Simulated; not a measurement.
## Cl_O (+1) in a 40-atom cell of Ca3Ti4PbO12 (Pm)

Wanted: the geometry of Cl_O at charge +1 in Ca3Ti4PbO12 (Pm), and the states that it brings. We take a cell of 40 host atoms with 1 O taken out and 1 Cl put in.

Method: plane-wave PAW DFT, PBEsol; relaxation and single points of a defect supercell at fixed charge in a uniform background.

**1. Set-up**

The cell holds 40 atoms: 6 Ca, 8 Ti, 2 Pb, 23 O and 1 Cl. Its edges and angles: a = 9.412 Å, b = 7.699 Å, c = 9.379 Å, α = 66.0°, β = 48.4°, γ = 65.6°. It derives from Ca3Ti4PbO12 (space group Pm). Nearest the centre at fractional (0.512, 0.443, 0.485): Cl24 at 0.00 Å, Ti9 at 1.82 Å, Ti14 at 2.06 Å, Ca5 at 2.31 Å, Ca4 at 2.43 Å, O26 at 2.60 Å, O38 at 2.68 Å, O33 at 2.74 Å. The cell carries charge +1.

Known beforehand: the electronic dielectric constant, principal values (6.43, 6.65, 6.66), and the static one, principal values (88.35, 121.98, 269.38), computed on the host (DFPT, PBEsol).

The cell's shortest repeat is 7.7 Å. The defect is built on the structure that the defect-free cell relaxes to from random displacements, which lies below the symmetric one at these k-points.

**2. Relaxing the atoms, PBEsol**

Each atom starts 0.03 Å or so off its site in a random direction. Forces are taken at the zone centre alone. The cell holds 1 electron fewer than the neutral one, with a uniform background that keeps it neutral on the whole.

Input file qp1.relax/input.yaml:

```yaml
crystal:
  lattice:
    - [-0.01118609, 7.65701895, 5.47298377]
    - [5.40516228, 0.0, 5.48203492]
    - [5.41634837, 7.65701895, 0.00905115]
  atoms:
    - { symbol: Ca, position: [0.4906342, 1.0049088, 0.02336528] }
    - { symbol: Ca, position: [0.99057205, 0.50515855, 0.52336532] }
    - { symbol: Ca, position: [0.2810328, 0.76671265, 0.72248878] }
    - { symbol: Ca, position: [0.78102997, 0.26667643, 0.22248507] }
    - { symbol: Ca, position: [0.26834288, 0.27447519, 0.74270505] }
    - { symbol: Ca, position: [0.76837906, 0.77448992, 0.24268109] }
    - { symbol: Ti, position: [0.13397163, 0.39106603, 0.12644245] }
    - { symbol: Ti, position: [0.63389685, 0.89115963, 0.62646642] }
    - { symbol: Ti, position: [0.39892753, 0.62231733, 0.37006487] }
    - { symbol: Ti, position: [0.89892638, 0.12233093, 0.87003757] }
    - { symbol: Ti, position: [0.38507846, 0.13998381, 0.3789721] }
    - { symbol: Ti, position: [0.8851027, 0.63995294, 0.87898296] }
    - { symbol: Ti, position: [0.14136743, 0.88420923, 0.11460883] }
    - { symbol: Ti, position: [0.64138664, 0.38419178, 0.61458962] }
    - { symbol: Pb, position: [0.50571946, 0.50196285, -0.00239732] }
    - { symbol: Pb, position: [1.0056073, 1.00194812, 0.49772479] }
    - { symbol: O, position: [0.25590194, 0.20709324, 0.23720226] }
    - { symbol: O, position: [0.75576306, 0.70716538, 0.73729661] }
    - { symbol: O, position: [0.25638773, 0.79126608, 0.23976473] }
    - { symbol: O, position: [0.75645452, 0.2912634, 0.73969494] }
    - { symbol: O, position: [0.46709604, 0.04194711, 0.52976531] }
    - { symbol: O, position: [0.96710912, 0.54192469, 0.02972717] }
    - { symbol: O, position: [0.01209924, 0.94350486, 0.9847589] }
    - { symbol: Cl, position: [0.51209437, 0.44341232, 0.48477857] }
    - { symbol: O, position: [0.36767153, 0.82479491, 0.87655652] }
    - { symbol: O, position: [0.86768879, 0.324802, 0.37653651] }
    - { symbol: O, position: [0.30580804, 0.39295276, 0.39346862] }
    - { symbol: O, position: [0.80585274, 0.8929739, 0.89342614] }
    - { symbol: O, position: [0.13199961, 0.6286958, 0.63531645] }
    - { symbol: O, position: [0.63200919, 0.12866934, 0.13538129] }
    - { symbol: O, position: [0.12328528, 0.14289194, 0.07392634] }
    - { symbol: O, position: [0.62328319, 0.64285496, 0.5739447] }
    - { symbol: O, position: [0.34543122, 0.42296444, 0.86415971] }
    - { symbol: O, position: [0.84547832, 0.92289218, 0.36420307] }
    - { symbol: O, position: [0.43118716, 0.84437896, 0.35928203] }
    - { symbol: O, position: [0.93106908, 0.34447483, 0.85928314] }
    - { symbol: O, position: [0.123125, 0.06964867, 0.61929755] }
    - { symbol: O, position: [0.62309851, 0.56971731, 0.11930521] }
    - { symbol: O, position: [0.07509564, 0.60407033, 0.21013214] }
    - { symbol: O, position: [0.57503536, 0.1040904, 0.7102092] }
  host:
    repeats: [1, 1, 1]
    atoms:
      - { symbol: Ca, position: [0.4906342, 1.0049088, 0.02336528] }
      - { symbol: Ca, position: [0.99057205, 0.50515855, 0.52336532] }
      # ... 38 more atoms of the perfect host
total_charge: 1
basis:
  ecutwfc: 420
  xc_grid: 2
hamiltonian:
  xc: pbesol
  pseudopotentials: { kind: paw, paw: { folder: soft_1 }, xc_functional: pbe }
kpoints:
  mp_grid: { grid: [1, 1, 1] }
scf:
  occupations: { method: fixed }
  max_iter: 80
output:
  forces: true
  charged_corrections:
    epsilon: [[6.64, 0.0, -0.05], [0.0, 6.66, 0.0], [-0.05, 0.0, 6.44]]
    static_epsilon: [[118.58, 0.0, -10.13], [0.0, 269.38, 0.0], [-10.13, 0.0, 91.75]]
    defect_position: [0.512094, 0.443412, 0.484779]
relax:
  f_tol: 0.02
  max_steps: 80
  random_displacement: { amplitude: 0.03, seed: 5173 }
checkpoint:
  write: "../qp1.relax.run"
  compress: false
  write_wavefunctions: true
  write_every: 100000
```

On the command line:

```
$ dft run input.yaml --threads 4 --pin off --max-ram 15073MiB --backend cpu --events-out ev --progress --plain --runs-dir out
```

Numbers of over 12 decimals in the logs are rounded to 6 here.

The log of the run:

```text
[... repeated set-up lines and file paths are left out, and long positions are rounded to six places ...]
Engine: dft, aarch64-unknown-linux-gnu
Pseudopotentials: kind: paw
Pseudopotential: Ca, paw, valence charge 10, recommended cutoff 420 eV (normal), soft_1/Ca.paw
Pseudopotential: Ti, paw, valence charge 12, recommended cutoff 420 eV (normal), soft_1/Ti.paw
Pseudopotential: Pb, paw, valence charge 14, recommended cutoff 420 eV (normal), soft_1/Pb.paw
Pseudopotential: O, paw, valence charge 6, recommended cutoff 420 eV (normal), soft_1/O.paw
Pseudopotential: Cl, paw, valence charge 7, recommended cutoff 420 eV (normal), soft_1/Cl.paw
Functional definition: PBEsol
  exchange = pbesol_x
  correlation = pbesol_c
Crystal: 40 atoms, lattice volume = 453.965 Å³
Basis set: ecut = 420 eV, 8881 PW (Γ), exchange–correlation on 128×108×128 points (8 copies of the dense FFT grid, shifted against one another)
Bands: 204, of which v1, the nominal top of the filled ones, is band 164 counted from 1 (163 counted from 0)
Symmetry: 1 space group operations
k-points: 1
Non-local potential: Ca, projectors of the file, l = 0: 3, l = 1: 2, l = 2: 2
Non-local potential: Ti, projectors of the file, l = 0: 3, l = 1: 2, l = 2: 3, l = 3: 1
Non-local potential: Pb, projectors of the file, l = 0: 2, l = 1: 2, l = 2: 2, l = 3: 1
Non-local potential: O, projectors of the file, l = 0: 2, l = 1: 2, l = 2: 1
Non-local potential: Cl, projectors of the file, l = 0: 2, l = 1: 2, l = 2: 1
PAW form: soft (Blöchl's): semilocal exchange-correlation on the pseudo side does not see the compensation charge
PAW frozen core: Ca, regenerated for the run's functional, and the local potential with it (the file was generated under x = pbe(κ = 0.804, μ = 0.219515), c = pbe(β = 0.066725))
PAW frozen core: Ti, regenerated for the run's functional, and the local potential with it (the file was generated under x = pbe(κ = 0.804, μ = 0.219515), c = pbe(β = 0.066725))
PAW frozen core: Pb, regenerated for the run's functional, and the local potential with it (the file was generated under x = pbe(κ = 0.804, μ = 0.219515), c = pbe(β = 0.066725))
PAW frozen core: O, regenerated for the run's functional, and the local potential with it (the file was generated under x = pbe(κ = 0.804, μ = 0.219515), c = pbe(β = 0.066725))
PAW frozen core: Cl, regenerated for the run's functional, and the local potential with it (the file was generated under x = pbe(κ = 0.804, μ = 0.219515), c = pbe(β = 0.066725))
PAW one-centre angular grid: Ca, 110 points (default); XC on 64 Gauss nodes
PAW one-centre angular grid: Ti, 590 points (default); XC on 64 Gauss nodes
PAW one-centre angular grid: Pb, 590 points (default); XC on 64 Gauss nodes
PAW one-centre angular grid: O, 110 points (default); XC on 64 Gauss nodes
PAW one-centre angular grid: Cl, 110 points (default); XC on 64 Gauss nodes
Initial density: superposition of atomic densities (chi_scale 0.1, normalization cell, long waves kept (reshape's long-wave potential 0.15 eV rms))
Initial wavefunctions: pseudopotential atomic-orbital guess
Functional: x = pbesol(κ = 0.804, μ = 0.123457), c = pbesol(β = 0.046)
SCF iter   1: F=—  HF=-68101.895559 eV  |F-HF|=—  |Δ(HF+E_count)|=         —  Δρ=6.76e-2  dr2=3.59e1  ethr=3.10e-3  ⟨swp⟩=5.0  Hψ=610  notcnv=0  defer=37
preconditioner: auto → Resta (q_TF=auto, 2.584 Å⁻¹)  ε∞=5.5  [insulator: Δε(μ)=0.459 eV  Ē_g=12.993 eV  n_scr=126 (ndim 8)  ℏωp=27.7 eV  f_vac=0.000  ε∞_Penn≈5.5]
SCF iter   2: F=—  HF=-68094.860365 eV  |F-HF|=—  |Δ(HF+E_count)|=    7.04e0  Δρ=3.94e-2  dr2=1.08e1  ethr=3.10e-3  ⟨swp⟩=3.0  Hψ=386  notcnv=0  defer=38
SCF iter   3: F=—  HF=-68092.983825 eV  |F-HF|=—  |Δ(HF+E_count)|=    1.88e0  Δρ=3.04e-2  dr2=5.37e0  ethr=3.10e-3  ⟨swp⟩=3.0  Hψ=376  notcnv=0  defer=38
SCF iter   4: F=—  HF=-68092.019715 eV  |F-HF|=—  |Δ(HF+E_count)|=   9.64e-1  Δρ=8.18e-3  dr2=3.57e-1  ethr=1.64e-3  ⟨swp⟩=3.0  Hψ=287  notcnv=0  defer=36
SCF iter   5: F=—  HF=-68091.985951 eV  |F-HF|=—  |Δ(HF+E_count)|=   3.38e-2  Δρ=5.74e-3  dr2=1.52e-1  ethr=1.09e-4  ⟨swp⟩=3.0  Hψ=326  notcnv=0  defer=38
SCF iter   6: F=—  HF=-68091.964795 eV  |F-HF|=—  |Δ(HF+E_count)|=   2.12e-2  Δρ=1.37e-3  dr2=7.73e-3  ethr=4.63e-5  ⟨swp⟩=2.0  Hψ=289  notcnv=0  defer=38
SCF iter   7: F=—  HF=-68091.966520 eV  |F-HF|=—  |Δ(HF+E_count)|=   1.72e-3  Δρ=7.13e-4  dr2=2.20e-3  ethr=2.36e-6  ⟨swp⟩=2.0  Hψ=326  notcnv=0  defer=38
SCF iter   8: F=—  HF=-68091.966627 eV  |F-HF|=—  |Δ(HF+E_count)|=   1.07e-4  Δρ=3.48e-4  dr2=5.92e-4  ethr=6.69e-7  ⟨swp⟩=2.0  Hψ=279  notcnv=0  defer=38
SCF iter   9: F=—  HF=-68091.966588 eV  |F-HF|=—  |Δ(HF+E_count)|=   3.89e-5  Δρ=1.02e-4  dr2=5.46e-5  ethr=1.81e-7  ⟨swp⟩=2.0  Hψ=277  notcnv=0  defer=38
SCF iter  10: F=—  HF=-68091.966591 eV  |F-HF|=—  |Δ(HF+E_count)|=   2.60e-6  Δρ=4.67e-5  dr2=1.06e-5  ethr=1.66e-8  ⟨swp⟩=2.0  Hψ=322  notcnv=0  defer=38
SCF iter  11: F=-68091.966590 eV  HF=-68091.966592 eV  |F-HF|=2.21e-6  |Δ(HF+E_count)|=   1.40e-6  Δρ=2.96e-5  dr2=3.93e-6  ethr=3.05e-9  ⟨swp⟩=4.0  Hψ=608  notcnv=0
SCF 1 converged in 11 iterations: F = -68091.966590 eV  dr2 = 3.93e-6
  greatest PAW one-centre occupation: 0.998 electrons in one spin orbital (limit 2), on the Ti atom at site 12 (counted from 0), in its partial waves of l = 0
relax step   1: F+E_penalty+E_count = -68091.96658989 eV  Δ(F+E_penalty+E_count) = +0.000e0 eV  max|allowed force component| = 1.779e1 eV/Å  Δτ_max = 0.0000 Å  (11 SCF iters, dr2 threshold 1.00e-5 eV, accepted)
[... the SCF cycles and remarks between the steps are left out from here to the last step ...]
relax step   2: F+E_penalty+E_count = -68095.90611002 eV  Δ(F+E_penalty+E_count) = -3.940e0 eV  max|allowed force component| = 4.986e0 eV/Å  Δτ_max = 0.1949 Å  (7 SCF iters, dr2 threshold 1.00e-4 eV, accepted)
relax step   3: F+E_penalty+E_count = -68096.65795565 eV  Δ(F+E_penalty+E_count) = -7.518e-1 eV  max|allowed force component| = 1.757e0 eV/Å  Δτ_max = 0.2000 Å  (7 SCF iters, dr2 threshold 1.00e-4 eV, accepted)
relax step   4: F+E_penalty+E_count = -68096.95236099 eV  Δ(F+E_penalty+E_count) = -2.944e-1 eV  max|allowed force component| = 5.856e-1 eV/Å  Δτ_max = 0.1924 Å  (6 SCF iters, dr2 threshold 1.00e-4 eV, accepted)
relax step   5: F+E_penalty+E_count = -68096.93567502 eV  Δ(F+E_penalty+E_count) = +1.669e-2 eV  max|allowed force component| = 6.084e-1 eV/Å  Δτ_max = 0.2000 Å  (7 SCF iters, dr2 threshold 3.81e-5 eV, rejected (line search))
[...]
iter 1 solved again at ethr=8.41e-11 eV; its pass at ethr=3.10e-3 eV (dr2=2.76e-7 eV) is discarded
SCF iter   1: F=—  HF=-68097.397201 eV  |F-HF|=—  |Δ(HF+E_count)|=         —  Δρ=7.97e-6  dr2=2.75e-7  ethr=8.41e-11  ⟨swp⟩=1.0  Hψ=501  notcnv=0  defer=32
SCF iter   2: F=-68097.397197 eV  HF=-68097.397197 eV  |F-HF|=1.23e-8  |Δ(HF+E_count)|=   3.44e-6  Δρ=4.37e-6  dr2=8.59e-8  ethr=3.05e-11  ⟨swp⟩=3.0  Hψ=733  notcnv=0
SCF 21 converged in 2 iterations: F = -68097.397197 eV  dr2 = 8.59e-8
relax step  21: F+E_penalty+E_count = -68097.39719738 eV  Δ(F+E_penalty+E_count) = -1.077e-7 eV  max|allowed force component| = 1.931e-2 eV/Å  Δτ_max = 0.0000 Å  (2 SCF iters, accepted)
NSCF: frozen V_eff on 1 k-points
the band table was solved once a step of the walk had ended and its energy, with any forces and stress, was formed, with the checks that follow a solve (897 applications of the Hamiltonian). They found nothing against the state; [...]
SCF converged after 2 iterations
Free energy (F): -68097.397197 eV
Harris-Foulkes:  -68097.397197 eV  (|F-HF|=1.23e-8)
Internal energy: -68097.397197 eV  (E = F + TS)
E sigma→0 (E₀):  -68097.397197 eV
Fermi energy:    10.086813 eV
--- Per-component energies (eV) ---
  E_band       = -1808.456123
  E_kinetic    = 8393.405182
  E_local      = -19541.494394  (includes V_loc(G=0)·N_el)
  E_nonlocal   = 2875.222875
  E_hartree    = 7201.644545
  E_xc         = -3846.974482
  E_vxc        = -4619.170593  (∫ρ·V_xc dr)
  E_paw        = -37910.573186  (= ΣΔE_a)
  E_vpaw       = -3319.725903  (= ΣTr[D̂ρ^β])
  E_aug_tail   = 0.016892  (compensation charges beyond the density's cutoff)
  E_ewald      = -25271.486865
  E_core_change = 2.842238  (= ΣΔE_core)
  E_smearing   = -0.000000  (= −TS)
  E_closure    = 0.000000  (closes the sum)
  E_deformation_potential = 20.263446  (in the stress; not in F)
  Σ components = -68097.397197   (vs F -68097.397197, Δ=0.00e0)
--- Forces (eV/Å), atoms counted from 1 ---
  atom   1  Ca    -0.00325472     0.00334770    -0.00052384
  atom   2  Ca     0.00430881     0.00066633    -0.00177010
  atom   3  Ca    -0.00009746     0.00209401    -0.00094949
  atom   4  Ca     0.00240825    -0.00000904     0.00066464
  atom   5  Ca     0.00762284    -0.00050940    -0.00214553
  atom   6  Ca    -0.00334873     0.00047427    -0.00248399
  atom   7  Ti     0.00573088     0.00081262    -0.01313668
  atom   8  Ti     0.01021103     0.01287289    -0.00284400
  atom   9  Ti    -0.01666032    -0.00259398    -0.00144304
  atom  10  Ti     0.00583636     0.01897440     0.00334295
  atom  11  Ti    -0.00733588     0.00619426     0.00039848
  atom  12  Ti    -0.00051968     0.00216024    -0.01160705
  atom  13  Ti     0.01739594     0.00254228     0.00997371
  atom  14  Ti    -0.00443846     0.00280126     0.00180228
  atom  15  Pb     0.00662403     0.00022125     0.00089379
  atom  16  Pb    -0.00147531     0.00526205     0.00423419
  atom  17  O     -0.00264056     0.00135513     0.00072454
  atom  18  O     -0.00418181    -0.01689453     0.00606812
  atom  19  O      0.00399613     0.00050650     0.00560586
  atom  20  O     -0.00156084    -0.00069212    -0.00361951
  atom  21  O      0.00242121    -0.00250541    -0.00087735
  atom  22  O     -0.00250887    -0.00069010     0.00370395
  atom  23  O      0.00418814    -0.01930287     0.00437868
  atom  24  Cl    -0.00639012    -0.00362817     0.00296471
  atom  25  O     -0.01061987     0.00617773    -0.00174765
  atom  26  O     -0.00107996     0.00126128    -0.00153229
  atom  27  O      0.00227510    -0.00037157    -0.00124841
  atom  28  O      0.01192139    -0.00851401    -0.00265707
  atom  29  O     -0.00997326     0.00539097     0.00618899
  atom  30  O     -0.00198644    -0.00453647    -0.00017099
  atom  31  O     -0.00330448    -0.00749030     0.00313894
  atom  32  O      0.00422984    -0.00383040     0.00457698
  atom  33  O     -0.00800680     0.00343894     0.00790335
  atom  34  O     -0.00139372     0.00076542    -0.00725472
  atom  35  O      0.00771964     0.00123281     0.00337255
  atom  36  O     -0.00779551    -0.00065419    -0.00357101
  atom  37  O      0.00177005    -0.00629612    -0.00565289
  atom  38  O      0.00454826     0.00297479     0.00013890
  atom  39  O      0.00345219     0.00007518    -0.00178800
  atom  40  O     -0.00800851    -0.00295690    -0.00296971
  max |Σ_I F_I| component: 1.27e-4 eV/Å
--- Charged-cell corrections in eV (Makov–Payne, q = +1.000 e, ε = [[118.580, 0.000, -10.130], [0.000, 269.380, 0.000], [-10.130, 0.000, 91.750]]) ---
  F (periodic)     = -68097.397197  (uncorrected; the corrections below are reported, never added to it)
  E_corr1          = +0.018938  (monopole, q²α_M/2ε̄L, of the cell on which ε is isotropic)
  F Makov-Payne    = -68097.378259  (F + E_corr1; no measured alignment; for a localised charge, not one spread in a band: unchecked)
  no potential alignment in this run, which stands beside a crystal: run the host's input off dft write-host-input, and read the two finished runs by dft place-levels (neither reads a slab, a wire or a sheet, whose cell leaves a vacuum)
--- Band table (eV) ---
  k-point 0: bands = ["-46.2591", "-46.0855", "-46.0584", "-46.0024", [... 196 left out ...] "16.1691", "16.2404", "16.4811", "16.5204"]
--- Relaxed structure (21 steps of the walk, 17 accepted, 0 SCFs on fresh bases) ---
  F+E_penalty+E_count = -68097.39719738 eV   max|allowed force component| = 1.931e-2 eV/Å
  atoms:
    - { symbol: Ca, position: [0.491187, 1.044026, 0.006199] }
    - { symbol: Ca, position: [0.992776, 0.529766, 0.519237] }
    - { symbol: Ca, position: [0.275892, 0.738020, 0.727061] }
    - { symbol: Ca, position: [0.775817, 0.235611, 0.229319] }
    - { symbol: Ca, position: [0.232556, 0.183682, 0.770835] }
    - { symbol: Ca, position: [0.770917, 0.745903, 0.248390] }
    - { symbol: Ti, position: [0.136511, 0.387216, 0.125263] }
    - { symbol: Ti, position: [0.633011, 0.886326, 0.629789] }
    - { symbol: Ti, position: [0.391458, 0.660369, 0.336533] }
    - { symbol: Ti, position: [0.886572, 0.122801, 0.877326] }
    - { symbol: Ti, position: [0.380232, 0.143959, 0.375667] }
    - { symbol: Ti, position: [0.890045, 0.641339, 0.872659] }
    - { symbol: Ti, position: [0.135443, 0.880954, 0.118417] }
    - { symbol: Ti, position: [0.661935, 0.380964, 0.614178] }
    - { symbol: Pb, position: [0.506595, 0.502392, 0.001191] }
    - { symbol: Pb, position: [0.994791, 1.007373, 0.511616] }
    - { symbol: O, position: [0.231324, 0.204682, 0.263811] }
    - { symbol: O, position: [0.734258, 0.707725, 0.760678] }
    - { symbol: O, position: [0.290401, 0.808719, 0.201203] }
    - { symbol: O, position: [0.796089, 0.294362, 0.710922] }
    - { symbol: O, position: [0.510325, 0.051039, 0.484173] }
    - { symbol: O, position: [1.017255, 0.560886, -0.019519] }
    - { symbol: O, position: [-0.026167, 0.963657, 1.022433] }
    - { symbol: Cl, position: [0.444959, 0.426240, 0.551179] }
    - { symbol: O, position: [0.345376, 0.854800, 0.859966] }
    - { symbol: O, position: [0.846011, 0.363286, 0.356436] }
    - { symbol: O, position: [0.308923, 0.396302, 0.384353] }
    - { symbol: O, position: [0.805341, 0.897390, 0.887821] }
    - { symbol: O, position: [0.109714, 0.661519, 0.609451] }
    - { symbol: O, position: [0.610542, 0.146169, 0.114608] }
    - { symbol: O, position: [0.111038, 0.141338, 0.087117] }
    - { symbol: O, position: [0.615738, 0.641101, 0.584391] }
    - { symbol: O, position: [0.380854, 0.384514, 0.891522] }
    - { symbol: O, position: [0.868929, 0.886570, 0.381080] }
    - { symbol: O, position: [0.436326, 0.838744, 0.367585] }
    - { symbol: O, position: [0.919271, 0.348142, 0.867656] }
    - { symbol: O, position: [0.138319, 0.055807, 0.640531] }
    - { symbol: O, position: [0.640558, 0.558448, 0.141186] }
    - { symbol: O, position: [0.089992, 0.603227, 0.200183] }
    - { symbol: O, position: [0.601735, 0.099856, 0.692639] }
```

Run time: 42 s. Hardware: 4 threads of Arm Neoverse V2, shared host; peak memory 0.72 GiB; 2.5 min of CPU time.

[end of part 1 of 2]

[Logs are printed without paths, hosts, clocks, repeated set-up lines and the standing remarks that a program may print on its own settings, such as how far it seeks lower states.]

[Hosts, paths, dates, database ids (printed as entryN), source tags and the programs' standing remarks are cut or masked in the printed files.]

[A defect's name tells the site on which it was built; relaxed atoms can leave that site.]

[For some hosts the program warned that the k-mesh of the response run may be too coarse for force constants and the static dielectric constant; such warnings are not shown here.]
